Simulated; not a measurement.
**CdBr2 (model structure): second-harmonic generation and kin**

Aim: the second-order susceptibility of CdBr2 (model structure), which has no centre of inversion. The structure is a model built here, which may or may not match a known phase.

Main program and level: unnamed code; DFT, PBE, plane-wave PAW, default files, scalar-relativistic, independent-particle optical response without local fields.

### Step 1. The starting structure

The cell holds 3 atoms: 1 Cd and 2 Br. Cell: a = 4.457 Å, b = 4.457 Å, c = 30.085 Å, α = 90.0°, β = 90.0°, γ = 90.0°. All Cl replaced by Br in a single layer of CdCl2. Vacuum lies along c. The height across the vacuum is the one that the program set for its solve, not the one typed.

As a file:

```cif
data_structure
_symmetry_space_group_name_H-M 'P 1'
_symmetry_Int_Tables_number 1
_cell_length_a 4.4567
_cell_length_b 4.4567
_cell_length_c 30.0850
_cell_angle_alpha 90.000
_cell_angle_beta 90.000
_cell_angle_gamma 90.000
_cell_volume 597.54
loop_
_atom_site_label
_atom_site_type_symbol
_atom_site_fract_x
_atom_site_fract_y
_atom_site_fract_z
_atom_site_occupancy
Cd1 Cd 0.00000 0.00000 0.31369 1
Br2 Br 0.50000 0.00000 0.26146 1
Br3 Br 0.00000 0.50000 0.36592 1
```

### Step 2. Relaxation

The structure was built or cut out here, so it is relaxed before any spectrum is computed.

This step: DFT, PBE, plane-wave PAW, default files, scalar-relativistic, relaxation.

input.yaml

```yaml
crystal:
  lattice:
    - [4.4566655, 0.0, 0.0]
    - [0.0, 4.4566655, 0.0]
    - [0.0, 0.0, 18.87485745]
  atoms:
    - { symbol: Cd, position: [0.0, 0.0, 0.5] }
    - { symbol: Br, position: [0.5, 0.0, 0.4167539] }
    - { symbol: Br, position: [0.0, 0.5, 0.5832461] }
  periodic: [true, true, false]
kpoints:
  mp_grid: { grid: [6, 6, 1] }
scf:
  occupations: { method: fermi_dirac, width: 0.05 }
hamiltonian:
  xc: pbe
  pseudopotentials: { kind: paw }
output:
  forces: true
  stress: true
relax:
  f_tol: 0.02
  max_steps: 50
  cell: {}
```

Started as:

```bash
$ dft run input.yaml --threads 4 --pin off --max-ram 8192MiB --backend cpu --events-out ev --progress --plain --runs-dir out
```

Numbers of over 12 decimals in the logs are rounded to 6 here.

Output:

```text
[...]
--- Relaxed structure (5 steps of the walk, 5 accepted, 1 SCFs on fresh bases) ---
  F+E_penalty+E_count = -13823.40182734 eV   max|allowed force component| = 3.390e-3 eV/Å   (the final SCF, on the basis selected at the relaxed cell)
  cell:  # Å, volume = 532.4872 Å³
    - [4.207066, 0, 0]
    - [0, 4.207066, 0.0]
    - [0, 0.0, 30.085033]
  atoms:
    - { symbol: Cd, position: [0, 0, 0.313692] }
    - { symbol: Br, position: [0.5, 0, 0.260238] }
    - { symbol: Br, position: [0, 0.5, 0.367146] }
[key lines of the parts left out:]
SCF converged after 7 iterations
Free energy (F): -13823.401827 eV
Fermi energy:    -5.634843 eV
P = ½ c Tr σ = -0.0038 N/m
```

Run time: 18 s. Hardware: 4 threads of Intel Xeon Platinum 8259CL at 2.50GHz (Skylake/Cascade Lake), shared host; peak memory 0.81 GiB.

With the open boundary the program solves in a cell lengthened to 30.1 Å along the normal; volumes below are of that cell.

Step by step:

| step | energy less that of the first step (eV) | largest force component (eV/Å) | volume (Å³) |
| --- | --- | --- | --- |
| 1 | 0.0000 | 0.3604 | 597.54 |
| 2 | -0.0484 | 0.1241 | 584.86 |
| 3 | -0.0621 | 0.0502 | 575.75 |
| 4 | -0.0862 | 0.0775 | 532.58 |
| 5 | -0.0875 | 0.0035 | 532.49 |
| 6* | -0.0856 | 0.0034 | 532.49 |

Relaxation steps marked * repeat the geometry before them on a plane-wave basis chosen anew for their cell, so energy and pressure can jump there.

The run keeps the 8 symmetry operations that it works with, so distortions that break them were not tested.

| cell as run | before | after | change |
| --- | --- | --- | --- |
| a (Å) | 4.457 | 4.207 | -5.6 % |
| b (Å) | 4.457 | 4.207 | -5.6 % |

The atoms that moved most (Å, along periodic axes as changes of fractional coordinates times the final cell, across vacuum about the mean position):

| atom | dx | dy | dz | length |
| --- | --- | --- | --- | --- |
| Br3 | 0.000 | 0.000 | 0.037 | 0.037 |
| Br2 | 0.000 | 0.000 | -0.037 | 0.037 |

The relaxed structure:

```
Cd Br
1.0
     4.20707    0.00000    0.00000
     0.00000    4.20707    0.00000
     0.00000    0.00000   30.08503
Cd Br
1 2
Cartesian
  0.0000 0.0000 9.4374
  2.1035 0.0000 7.8293
  0.0000 2.1035 11.0456
```

The relaxation ends with a largest force component of 0.0034 eV/Å.

### Step 3. Ground state and bands

First the ground state: is it a metal or has it a gap?

This step: DFT, PBE, plane-wave PAW, default files, scalar-relativistic, ground state.

input.yaml

```yaml
crystal:
  lattice:
    - [4.2070660855, 0.0, 0.0]
    - [0.0, 4.2070660855, 0.0]
    - [0.0, 0.0, 18.22]
  atoms:
    - { symbol: Cd, position: [0.0, 0.0, 0.5] }
    - { symbol: Br, position: [0.5, 0.0, 0.4117358653] }
    - { symbol: Br, position: [0.0, 0.5, 0.5882641347] }
kpoints:
  mp_grid: { grid: [6, 6, 1] }
  band_path:
    path: [[0.5, 0.5, 0.0], [0.0, 0.0, 0.0], [0.0, 0.5, 0.0], [0.5, 0.5, 0.0]]
    npoints: 20
scf:
  occupations: { method: fermi_dirac, width: 0.05 }
  n_extra_bands: 7
hamiltonian:
  xc: pbe
  pseudopotentials: { kind: paw }
output:
  forces: true
  stress: true
  populations: true
  write_bands: true
```

Output:

```text
[...]
Crystal: 3 atoms, lattice volume = 322.483 Å³
Basis set: ecut = 420 eV, 6249 PW (Γ), exchange–correlation on 60×60×250 points (8 copies of the dense FFT grid, shifted against one another)
Bands: 24, of which v1, the nominal top of the filled ones, is band 17 counted from 1 (16 counted from 0)
[...]
k-points: 10 of 36
[...]
SCF 1 converged in 6 iterations: F = -13823.401831 eV  dr2 = 6.98e-8
[...]
SCF converged after 6 iterations
Free energy (F): -13823.401831 eV
[...]
Fermi energy:    -2.580315 eV
[...]
```

The job ended after 5.5 s (4 threads; peak memory 0.72 GiB; 21 s of CPU time).

Numbers from this step:

- free energy: -13823.4018 eV
- Fermi energy: -2.580 eV
- gap by band count: 3.060 eV
- electrons: 34
- symmetry operations: 8
- gap on the k-mesh: 3.060 eV
- gap on the path: 3.060 eV
- least direct gap on the path: 3.073 eV

There is a gap, 3.06 eV on the path.

### Step 4. Spectrum

The spectrum is a sum over vertical transitions between filled and empty bands at the fixed density, so many empty bands are needed.

This step: DFT, PBE, plane-wave PAW, default files, scalar-relativistic, independent-particle optical response without local fields.

input.yaml, the sections that differ from step 3:

```yaml
kpoints:
  mp_grid: { grid: [6, 6, 1] }
scf:
  occupations: { method: fixed }
output:
  optics:
    e_range: [0, 12]
    de: 0.05
    sigma: 0.15
    nscf_kmesh: { grid: [12, 12, 1] }
    bands: { spectra_wanted_up_to: 12 }
# crystal, hamiltonian: as in step 3
```

Output:

```text
[...]
Crystal: 3 atoms, lattice volume = 322.483 Å³
Basis set: ecut = 420 eV, 6249 PW (Γ)
Bands: 21, of which v1, the nominal top of the filled ones, is band 17 counted from 1 (16 counted from 0)
Symmetry: 8 space group operations
[...]
k-points: 10 of 36
[...]
SCF iter   1: F=—  HF=-13823.400437 eV  |F-HF|=—  |Δ(HF+E_count)|=         —  Δρ=3.36e-4  dr2=9.30e-4  ethr=1.77e-3  ⟨swp⟩=6.4  Hψ=1039  notcnv=0  defer=17
[...]
SCF iter   9: F=-13823.402140 eV  HF=-13823.402140 eV  |F-HF|=1.82e-11  |Δ(HF+E_count)|=  3.64e-11  Δρ=9.62e-9  dr2=3.17e-13  ethr=1.00e-12  ⟨swp⟩=11.8  Hψ=1048  notcnv=0
SCF 1 converged in 9 iterations: F = -13823.402140 eV  dr2 = 3.17e-13
[...]
NSCF: frozen V_eff on 28 k-points
[...]
output.optics: what the bands over the 53 summed would add to eps1, eps2 and the energy-loss function is held between a lower and an upper bound (9 Lanczos steps). eps1, eps2 and their loss function (loss_summed_bands) are given on every row as the summed bands alone make them. Along an axis, on a row where the two bounds hold the loss function to about 1 % of the greater of itself and 0.5 % of |1/eps|, its cell (loss_completed) is given, with the completed eps1 and eps2 that it is formed of (a cell that is left empty reads nan in the table and null in the record). The two bounds hold it so along every axis on all 241 rows up to 12.000 eV. [rest of the remark cut]
SCF converged after 9 iterations
Free energy (F): -13823.402140 eV
[...]
Internal energy: -13823.402140 eV  (E = F + TS)
E sigma→0 (E₀):  -13823.402140 eV
Fermi energy:    -4.171258 eV
[...]
--- Band table (eV; the first three rows and the last of 10) ---
  k-point 0: bands = [... 13 lower, -5.0945, -4.6557, -4.1836, -4.1836, -1.1109, 1.0341, 2.6847, 2.8274]
  k-point 1: bands = [... 13 lower, -5.0299, -4.7036, -4.4174, -4.1777, -0.7469, 1.5804, 2.6958, 2.9607]
  k-point 2: bands = [... 13 lower, -4.9490, -4.8924, -4.6469, -4.1713, -0.3334, 2.3143, 2.8545, 3.5005]
  k-point 9: bands = [... 13 lower, -5.2866, -5.2866, -5.1254, -4.8883, 0.7105, 1.8685, 1.8685, 4.4687]
```

It took 25 s on 4 threads; peak memory 1.2 GiB.

Read-outs, printed or worked out from the files:

* static polarisability along x: 1.370 Å
* onset (0.5 % absorbance, or the direct gap if higher): 3.073 eV
* strongest absorbance peak: 9.346 eV
* peak absorbance: 13.91 %
* least direct gap on the mesh: 3.073 eV
* bands summed: 53
* spectra valid up to: 16.72 eV
* program's estimate of the k-sum error in Im epsilon: 0.05 %
* electrons in the f-sum: 15.94

The absorbance of the free sheet, E ∥ x or y has structure finer than the step of the table below, so its rows give means over 0.5 eV, whole bins alone (the curve runs from 0 to 12 eV). Peaks (eV: height): 4.60: 7.91, 7.40: 10.6, 8.05: 9.65, 9.35: 13.9.

Table of absorbance of the free sheet, E ∥ x or y by photon energy; means over each step:

| photon energy (eV) | absorbance of the free sheet, E ∥ x or y (%) |
| --- | --- |
| 2.5 | 1.1e-4 |
| 3.0 | 0.522 |
| 3.5 | 1.46 |
| 4.0 | 2.02 |
| 4.5 | 5.72 |
| 5.0 | 4.20 |
| 5.5 | 3.22 |
| 6.0 | 4.15 |
| 6.5 | 3.95 |
| 7.0 | 7.77 |
| 7.5 | 9.15 |
| 8.0 | 9.26 |
| 8.5 | 6.67 |
| 9.0 | 9.94 |
| 9.5 | 12.6 |
| 10.0 | 9.39 |
| 10.5 | 6.53 |
| 11.0 | 6.12 |
| 11.5 | 6.87 |

### Step 5. Second-order susceptibility

Perturbation theory gives the static χ(2) as a third derivative of the energy, with local fields and without empty bands; it vanishes with a centre of inversion.

This step: DFT, PBE, plane-wave PAW, default files, scalar-relativistic, static second-order response by perturbation theory.

input.yaml, the sections that differ from step 4:

```yaml
crystal:
  lattice:
    - [4.2070660855, 0.0, 0.0]
    - [0.0, 4.2070660855, 0.0]
    - [0.0, 0.0, 18.22]
  atoms:
    - { symbol: Cd, position: [0.0, 0.0, 0.5] }
    - { symbol: Br, position: [0.5, 0.0, 0.4117358653] }
    - { symbol: Br, position: [0.0, 0.5, 0.5882641347] }
  periodic: [true, true, false]
dielectric:
  raman: true
# kpoints, scf, hamiltonian: as in step 4
# output: removed
```

Output:

```text
[...]
Crystal: 3 atoms, lattice volume = 535.101 Å³
Basis set: ecut = 420 eV, 10337 PW (Γ), exchange–correlation on 60×60×432 points (8 copies of the dense FFT grid, shifted against one another)
Bands: 21, of which v1, the nominal top of the filled ones, is band 17 counted from 1 (16 counted from 0)
[...]
k-points: 20 of 36 (irreducible under 1 space group operation, time reversal used)
[...]
SCF 1 converged in 8 iterations: F = -13823.401832 eV  dr2 = 8.00e-11
[...]
DFPT response loops at Γ: preconditioner auto → none (the input reference at scf.mixing.eps_inf says where Resta's filter doesn't serve); β = 0.50; Broyden in place of MSR1
[...]
Bands: 18, of which v1, the nominal top of the filled ones, is band 17 counted from 1 (16 counted from 0)
k-points: 36 of 288 (irreducible under 4 space group operations, time reversal used)
[...]
SCF 1 converged in 6 iterations: F = -13823.396883 eV  dr2 = 2.79e-11
[...]
SCF converged after 8 iterations
Free energy (F): -13823.401832 eV
[...]
Fermi energy:    -7.225641 eV
[...]
ε∞ (high-frequency dielectric tensor):
[...]
α∞ (the layer's polarisability for a field applied outside it; Å, Gaussian; ε∞ is over the cell's 30.233 Å):
[...]
solved inside a basis spanned on kpoints, on 12×12×2 k-points: ε∞ is read to err by 1.9e-3, Z* by 2.1e-2 e (field_mesh: kpoints solves on kpoints); Z* is corrected for what the basis lacks
[...]
```

Elapsed: 5.3 min, on 4 threads; peak memory 2.1 GiB.

Read-outs, printed or worked out from the files:

* largest chi(2) component at low energy: 1.974 nm pm/V

Static second-order susceptibility; symmetry ties some of these components together, cell value times cell height. Chi2, by row:

| component | χ(2) (nm·pm/V) |
| --- | --- |
| xxz | -1.97 |
| yyz | 1.97 |

### Step 6. What came out

```yaml
gap_on_the_path: 3.06 eV
least_direct_gap_on_the_path: 3.07 eV
static_polarisability_along_x: 1.37 Å
onset_0p5_absorbance_or_the_direct_gap_if_higher: 3.07 eV
strongest_absorbance_peak: 9.35 eV
peak_absorbance: 13.9 %
largest_chi_2_component_at_low_energy_second_order_susceptibility: 1.97 nm pm/V
```

What this shows: The largest component at low energy is 1.97 nm pm/V. In the base spectrum excitons and phonon-assisted transitions are missing, and so are local fields; PBE gaps are as a rule too small, which pulls the onset down and the polarisability up. In the base run ε includes the program's bounded estimate of what the bands above those summed add. In the base run the cell is 18.2 Å high, and the in-plane polarisability is (ε − 1) times that height over 4π; a run in another cell uses its own height.

[Logs are printed without paths, hosts, clocks, repeated set-up lines and the standing remarks that a program may print on its own settings, such as how far it seeks lower states.]

[Hosts, paths, dates, database ids (printed as entryN), source tags and the programs' standing remarks are cut or masked in the printed files.]
